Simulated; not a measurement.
Reflectivity of MoP (P-6m2) at normal incidence (PBE, independent particles, with spin-orbit coupling, line width 0.15 eV (Gaussian), carrier damping 0.1 eV):

```
E (eV)  R (%)
  1.00   54.1
  1.25   43.9
  1.50   40.7
  1.75   42.5
  2.00   46.5
  2.25   48.9
  2.50   50.6
  2.75   49.4
  3.00   50.7
  3.25   47.6
  3.50   37.3
  3.75   34.2
  4.00   32.9
  4.25   31.9
  4.50   34.5
  4.75   43.6
  5.00   46.3
```

What colour would a polished face show in daylight?

Light grey: CIE x = 0.312, y = 0.321, luminous reflectivity 47 % under D65, from the mean over the axes.

Wall times of the underlying runs (MoP, 2 atoms, cutoff 420 eV), all on 4 threads of Arm Neoverse V2, shared host:

| run | level | k-mesh | dense mesh | wall time |
| --- | --- | --- | --- | --- |
| SCF and bands | PBE | 8×8×7 | – | 0.97 s |
| SCF and optical response | PBE, spin-orbit | 11×11×9 | 12×12×11 | 95 s |

[Logs are printed without paths, hosts, clocks, repeated set-up lines and the standing remarks that a program may print on its own settings, such as how far it seeks lower states.]
